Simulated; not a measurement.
# How little is enough? Convergence of the optics of NaI

Numerical settings are varied one series at a time, to find where the response of NaI stops changing and what that costs.

Method: DFT, PBE, plane-wave PAW, default files, scalar-relativistic, independent-particle optical response without local fields.

**1. The starting structure**

Symmetry: Fm-3m, No. 225, cubic system. Conventional cell: a = 6.473 Å, b = 6.473 Å, c = 6.473 Å, α = 90.00°, β = 90.00°, γ = 90.00°. Nearest to I lie 6 Na at 3.24 Å. Nearest to Na lie 6 I at 3.24 Å. Farther neighbours and most contacts between anions are not listed.

**2. Ground state and bands**

The self-consistent density comes first; it also tells whether there is a gap, which decides the occupations and the need for a Drude term.

Contents of input.yaml:

```yaml
crystal:
  lattice:
    - [0.0, 3.2364, 3.2364]
    - [3.2364, 0.0, 3.2364]
    - [3.2364, 3.2364, 0.0]
  atoms:
    - { symbol: I, position: [0.5, 0.5, 0.5] }
    - { symbol: Na, position: [0.0, 0.0, 0.0] }
kpoints:
  mp_grid: { grid: [6, 6, 6] }
  band_path:
    path:
      - [[0.0, 0.0, 0.0], [0.5, 0.0, 0.5], [0.5, 0.25, 0.75], [0.375, 0.375, 0.75], [0.0, 0.0, 0.0], [0.5, 0.5, 0.5], [0.625, 0.25, 0.625], [0.5, 0.25, 0.75], [0.5, 0.5, 0.5], [0.375, 0.375, 0.75]]
      - [[0.625, 0.25, 0.625], [0.5, 0.0, 0.5]]
    npoints: 5
scf:
  occupations: { method: fermi_dirac, width: 0.05 }
  n_extra_bands: 6
hamiltonian:
  xc: pbe
  pseudopotentials: { kind: paw }
output:
  forces: true
  stress: true
  populations: true
  write_bands: true
```

Command:

```bash
$ dft run input.yaml --threads 4 --pin off --max-ram 8192MiB --backend cpu --events-out ev --progress --plain --runs-dir out
```

What it wrote:

```text
[...]
Crystal: 2 atoms, lattice volume = 67.798 Å³
Basis set: ecut = 420 eV, 1363 PW (Γ), exchange–correlation on 64×64×64 points (8 copies of the dense FFT grid, shifted against one another)
Bands: 19, of which v1, the nominal top of the filled ones, is band 13 counted from 1 (12 counted from 0)
[...]
Space group: Fm-3m (ITA 225), of the structure as read, at distance tolerance 4.1e-5 Å
k-points: 16 of 216
[...]
preconditioner: auto → none  [insulator: Δε(μ)=3.642 eV  Ē_g=11.805 eV  σ=0.050 eV  W_gap=1.00  n_scr=14 (ndim 8)  ℏωp=12.8 eV  f_vac=0.068  D(μ)=0.00/eV (n_scr^D=0)  ε∞_Penn≈2.2]
[...]
SCF 1 converged in 8 iterations: F = -9001.882579 eV  dr2 = 5.57e-9
[...]
SCF converged after 8 iterations
Free energy (F): -9001.882579 eV
[...]
Fermi energy:    4.908205 eV
[...]
```

Wall time 1.8 s (4 threads of Arm Neoverse V1, shared host); peak memory 0.33 GiB; 3.9 s of CPU time.

There is a gap, 3.64 eV on the path, so no carriers' term is needed. The cell is left with a pressure of 0.4 GPa, as it stands unrelaxed at this level.

**3. Spectrum**

The spectrum is a sum over vertical transitions between filled and empty bands at the fixed density, so many empty bands are needed.

input.yaml, the sections that differ from step 2:

```yaml
kpoints:
  mp_grid: { grid: [6, 6, 6] }
scf:
  occupations: { method: fixed }
output:
  optics:
    e_range: [0, 15]
    de: 0.05
    sigma: 0.15
    nscf_kmesh: { grid: [10, 10, 10] }
    bands: { spectra_wanted_up_to: 15 }
# crystal, hamiltonian: as in step 2
```

What it wrote:

```text
[...]
Crystal: 2 atoms, lattice volume = 67.798 Å³
Basis set: ecut = 420 eV, 1363 PW (Γ)
Bands: 17, of which v1, the nominal top of the filled ones, is band 13 counted from 1 (12 counted from 0)
[...]
k-points: 16 of 216
[...]
SCF 1 converged in 12 iterations: F = -9001.882578 eV  dr2 = 4.29e-12
[...]
SCF converged after 12 iterations
Free energy (F): -9001.882578 eV
[...]
Fermi energy:    3.033317 eV
[...]
(head of the table of spectra)
# eps_inf(xx yy zz) = 3.774673 3.774673 3.774673
# eps_inf_bands = all
# eps_inf_summed_bands(xx yy zz) = 3.718227 3.718227 3.718227
# eps_inf_completed(xx yy zz) = 3.774673 3.774673 3.774673
# k_sum = mesh_cells
# eps2_relative_error = 0.0006
# eps_inf_relative_error = 0.0039
# f_sum_n_eff(xx yy zz) = 11.995377 11.995377 11.995377 of n_electrons = 26.000000
# f_sum_n_eff_momentum_only(xx yy zz) = 7.734962 7.734962 7.734962
# n_bands = 34
# n_bands_set_by = photon_energy
# valid_up_to_ev = 22.417581
# evaluated_top_ev = 77.050000
# all_electron_strengths = true
# band_completion = completed
# lanczos_steps = 6
# wanted_up_to_ev = 15.000000
# change_inside_cells = 0.0001 (estimated)
```

Wall time 7.7 s (4 threads); peak memory 0.7 GiB.

The Im ε, any direction has structure finer than the step of the table below, so its rows give means over 0.5 eV, whole bins alone (the curve runs from 0 to 15 eV). Peaks (eV: height): 6.00: 8.41, 7.40: 7.24.

Im ε, any direction against photon energy; means over each step:

photon energy (eV), Im ε, any direction and a bar:
```
      3.0       0.00 
      3.5       0.07 
      4.0       0.59 ##
      4.5       0.97 ####
      5.0       1.61 ######
      5.5       5.50 #####################
      6.0       7.99 ##############################
      6.5       6.08 #######################
      7.0       5.77 ######################
      7.5       6.68 #########################
      8.0       5.47 #####################
      8.5       4.65 #################
      9.0       3.20 ############
      9.5       2.24 ########
     10.0       1.74 #######
     10.5       1.16 ####
     11.0       0.84 ###
     11.5       0.77 ###
     12.0       0.67 ###
     12.5       0.63 ##
     13.0       0.57 ##
     13.5       0.59 ##
     14.0       0.54 ##
     14.5       0.57 ##
```

**4. K-mesh of the sum at mesh points**

A plain sum over mesh points converges slowly, because sharp features of the joint density of states are sampled at few places.

Edit input.yaml of step 3 so:

```diff
@@ -20,3 +20,4 @@
     sigma: 0.15
-    nscf_kmesh: { grid: [10, 10, 10] }
+    nscf_kmesh: { grid: [4, 4, 4] }
+    kdotp_interpolation: "off"
     bands: { spectra_wanted_up_to: 15 }
```

The other runs of the series differ from it in this setting alone.

| k-mesh of the sum at mesh points | electronic dielectric constant ε∞, mean over x, y and z (by symmetry where fewer were run) | against the last (%) | curve against the last (%) | time | memory (GiB) |
| --- | --- | --- | --- | --- | --- |
| 4×4×4 | 3.915 | +3.72 | 51.6 | 2 s | 0.31 |
| 5×5×5 | 3.814 | +1.05 | 41.5 | 2.2 s | 0.32 |
| 7×7×7 | 3.778 | +0.08 | 22.5 | 2.7 s | 0.34 |
| 9×9×9 | 3.775 | +0.01 | 12.7 | 3.6 s | 0.38 |
| 12×12×12 | 3.774 | -0.00 | 9.1 | 5.6 s | 0.47 |
| 16×16×16 | 3.775 | +0.00 | 0.0 | 9.6 s | 0.64 |

The curve's departure is the area between Im ε of a run and of the last, over the area under the last, as far as both reach. Times are for 4 threads of Arm Neoverse V1, shared host.

The Im ε has structure finer than the step of the table below, so its rows give means over 0.5 eV, whole bins alone (the curve runs from 0 to 15 eV). Peaks (eV: height): 4×4×4 5.10: 9.87, 6.00: 15.0, 6.50: 9.29, 7.75: 7.93, 8.15: 7.08, 8.80: 7.87, 9.70: 5.60; 9×9×9 5.75: 9.84, 7.40: 7.03; 16×16×16 6.10: 8.42, 7.35: 7.08.

The runs together. Im ε against photon energy; means over each step:

```
photon energy (eV)    4×4×4   9×9×9  16×16×16
               3.0   1.9e-4  1.7e-5         0
               3.5     1.25   0.110    0.0668
               4.0    0.244   0.612     0.609
               4.5  0.00580   0.810     0.978
               5.0     5.44    1.89      1.58
               5.5     4.60    5.36      5.48
               6.0     8.95    7.68      8.07
               6.5     6.65    6.35      6.03
               7.0     2.69    5.83      5.76
               7.5     4.43    6.35      6.70
               8.0     6.12    5.86      5.41
               8.5     5.28    4.67      4.72
               9.0     4.38    3.09      3.16
               9.5     3.03    2.13      2.24
              10.0     1.96    1.78      1.77
              10.5    0.946    1.31      1.13
              11.0     1.04   0.683     0.868
              11.5   0.0987   0.800     0.733
              12.0   0.0264   0.672     0.701
              12.5    0.513   0.677     0.632
              13.0    0.849   0.505     0.565
              13.5    0.322   0.580     0.593
              14.0    0.946   0.641     0.544
              14.5    0.926   0.522     0.545
```

From 7×7×7 on, the result stays within 1 % of the last run, at 28 % of its time. The curve still moves by 9 % between the last two runs.

**5. K-mesh with k·p interpolation**

Interpolation inside the mesh's cells should converge on much coarser meshes.

Edit input.yaml of step 4 so:

```diff
@@ -21,3 +21,2 @@
     nscf_kmesh: { grid: [4, 4, 4] }
-    kdotp_interpolation: "off"
     bands: { spectra_wanted_up_to: 15 }
```

The other runs of the series differ from it in this setting alone.

```
k-mesh with k·p interpolation  electronic dielectric constant ε∞, mean over x, y and z (by symmetry where fewer were run)  against the last (%)  main peak (eV)  curve against the last (%)   time  memory (GiB)
                        4×4×4                                                                                       3.775                 +0.02            6.00                         0.2  2.6 s          0.52
                        6×6×6                                                                                       3.775                 +0.00            6.00                         0.1    4 s          0.57
                        8×8×8                                                                                       3.775                 +0.01            6.00                         0.0  6.2 s          0.61
                     10×10×10                                                                                       3.775                 +0.00            6.00                         0.0  7.7 s           0.7
                     14×14×14                                                                                       3.775                 +0.00            6.00                         0.0   13 s          0.92
```

Times are for 4 threads of Arm Neoverse V1, shared host.

The Im ε has structure finer than the step of the table below, so its rows give means over 0.5 eV, whole bins alone (the curve runs from 0 to 15 eV). Peaks (eV: height): 4×4×4 6.00: 8.40, 7.40: 7.26; 8×8×8 6.00: 8.41, 7.40: 7.24; 14×14×14 6.00: 8.41, 7.40: 7.25.

The runs together. Table of Im ε by photon energy; means over each step:

```
photon energy (eV)   4×4×4   8×8×8  14×14×14
               3.0       0       0         0
               3.5  0.0689  0.0688    0.0689
               4.0   0.590   0.589     0.590
               4.5   0.968   0.970     0.970
               5.0    1.60    1.61      1.61
               5.5    5.50    5.50      5.50
               6.0    7.99    7.99      7.99
               6.5    6.08    6.08      6.08
               7.0    5.77    5.77      5.77
               7.5    6.69    6.68      6.68
               8.0    5.48    5.47      5.47
               8.5    4.65    4.65      4.65
               9.0    3.21    3.20      3.20
               9.5    2.24    2.24      2.24
              10.0    1.74    1.74      1.74
              10.5    1.17    1.16      1.16
              11.0   0.843   0.840     0.840
              11.5   0.771   0.769     0.768
              12.0   0.673   0.673     0.673
              12.5   0.633   0.633     0.632
              13.0   0.574   0.571     0.571
              13.5   0.592   0.593     0.593
              14.0   0.540   0.538     0.538
              14.5   0.582   0.573     0.573
```

Even the cheapest run, 4×4×4, lies within 1 % of the last. The whole curve is within 5 % from 4×4×4 on.

**6. Number of bands**

Each empty band adds transitions at higher energy and a little to the static response.

Edit input.yaml of step 5 so:

```diff
@@ -20,3 +20,3 @@
     sigma: 0.15
-    nscf_kmesh: { grid: [4, 4, 4] }
-    bands: { spectra_wanted_up_to: 15 }
+    nscf_kmesh: { grid: [10, 10, 10] }
+    bands: { spectra_wanted_up_to: 6 }
```

The other runs of the series differ from it in this setting alone.

```csv
number of bands,ε∞ from the summed bands alone,against the last (%),main peak (eV),time,memory (GiB)
21 bands,3.636,-3.48,6.00,5.9 s,0.57
26 bands,3.69,-2.05,6.00,6.6 s,0.64
34 bands,3.718,-1.29,6.00,7.7 s,0.7
53 bands,3.753,-0.37,6.00,9.4 s,0.8
81 bands,3.767,+0.00,6.00,15 s,0.9
```

Times are for 4 threads of Arm Neoverse V1, shared host.

The runs together. Table of Im ε, 21 bands = 34 bands = 81 bands by photon energy; read off at these points:

```csv
photon energy (eV),"Im ε, 21 bands = 34 bands = 81 bands"
3.2,0
3.4,0.00194
3.6,0.0871
3.8,0.385
4.0,0.607
4.2,0.760
4.4,0.896
4.6,1.04
4.8,1.21
5.0,1.47
5.2,2.25
5.4,4.71
5.6,6.51
5.8,7.79
6.0,8.41
6.2,7.47
6.4,6.46
6.6,5.73
6.8,4.91
7.0,5.73
7.2,6.69
7.4,7.24
7.6,6.39
7.8,5.45
8.0,5.37
8.2,5.66
```

From 53 bands on, the result stays within 1 % of the last run, at 65 % of its time. With the program's estimate for the higher bands added, the runs give 3.775 to 3.775, so the estimate removes most of this error.

**7. Basis size**

The basis has to describe filled and empty states alike.

Edit input.yaml of step 6 so:

```diff
@@ -15,2 +15,4 @@
   pseudopotentials: { kind: paw }
+basis:
+  ecutwfc: 230.0
 output:
@@ -21,2 +23,2 @@
     nscf_kmesh: { grid: [10, 10, 10] }
-    bands: { spectra_wanted_up_to: 6 }
+    bands: { spectra_wanted_up_to: 15 }
```

The other runs of the series differ from it in this setting alone.

```csv
basis size,"electronic dielectric constant ε∞, mean over x, y and z (by symmetry where fewer were run)",against the last (%),main peak (eV),curve against the last (%),time,memory (GiB)
230 eV,3.77,-0.12,5.98,1.8,4.6 s,0.64
290 eV,3.775,+0.02,6.00,0.4,5.4 s,0.65
360 eV,3.774,-0.00,6.00,0.0,6.4 s,0.67
420 eV,3.775,+0.00,6.00,0.0,7.7 s,0.7
520 eV,3.775,-0.00,6.00,0.0,9.6 s,0.74
670 eV,3.775,+0.00,6.00,0.0,12 s,0.8
```

Times are for 4 threads of Arm Neoverse V1, shared host.

Even the cheapest run, 230 eV, lies within 1 % of the last. The whole curve is within 5 % from 230 eV on.

**8. K-mesh of the static perturbation run**

This series holds local fields and the functional's kernel, unlike the sums above. Perturbation theory needs no empty bands, but the field response converges with the mesh more slowly than the energy.

input.yaml, the sections that differ from step 7:

```yaml
kpoints:
  mp_grid: { grid: [4, 4, 4] }
dielectric:
  field_mesh: kpoints
# crystal, scf, hamiltonian: as in step 7
# basis: removed
# output: removed
```

The other runs of the series differ from it in this setting alone.

```csv
k-mesh of the static perturbation run,"electronic dielectric constant ε∞, mean over x, y and z (by symmetry where fewer were run)",against the last (%),time,memory (GiB)
4×4×4,3.317,-1.64,1.7 s,0.37
5×5×5,3.354,-0.55,2.2 s,0.38
6×6×6,3.367,-0.17,3.2 s,0.41
8×8×8,3.373,+0.00,6 s,0.49
```

Times are for 4 threads of Arm Neoverse V1, shared host.

From 5×5×5 on, the result stays within 1 % of the last run, at 37 % of its time.

**9. Summary of results**

```yaml
k_mesh_of_the_sum_at_mesh_points: 7×7×7 (3.778, 2.7 s)
k_mesh_with_k_p_interpolation: 4×4×4 (3.775, 2.6 s)
number_of_bands: 53 bands (3.753, 9.4 s)
basis_size: 230 eV (3.770, 4.6 s)
k_mesh_of_the_static_perturbation_run: 5×5×5 (3.354, 2.2 s)
```

What this shows: Settings that hold the static response within 1 %: k-mesh of the sum at mesh points: 7×7×7; number of bands (summed bands alone): 53 bands; k-mesh of the static perturbation run: 5×5×5; basis size: 230 eV; k-mesh with k·p interpolation: 4×4×4. The static response is most sensitive to the k-mesh of the sum at mesh points, where the cheapest run is off by 3.7 %. For the whole curve within 5 %: k-mesh with k·p interpolation: 4×4×4; basis size: 230 eV. Converging each setting alone doesn't prove that they hold together. Convergence concerns the numerics only. In the base spectrum excitons and phonon-assisted transitions are missing, and so are local fields; PBE gaps are as a rule too small, which pulls the onset down and ε∞ up. In the base run ε includes the program's bounded estimate of what the bands above those summed add. Spin-orbit coupling is left out although heavy atoms are present.

[Logs are printed without paths, hosts, clocks, repeated set-up lines and the standing remarks that a program may print on its own settings, such as how far it seeks lower states.]

[Hosts, paths, dates, database ids (printed as entryN), source tags and the programs' standing remarks are cut or masked in the printed files.]
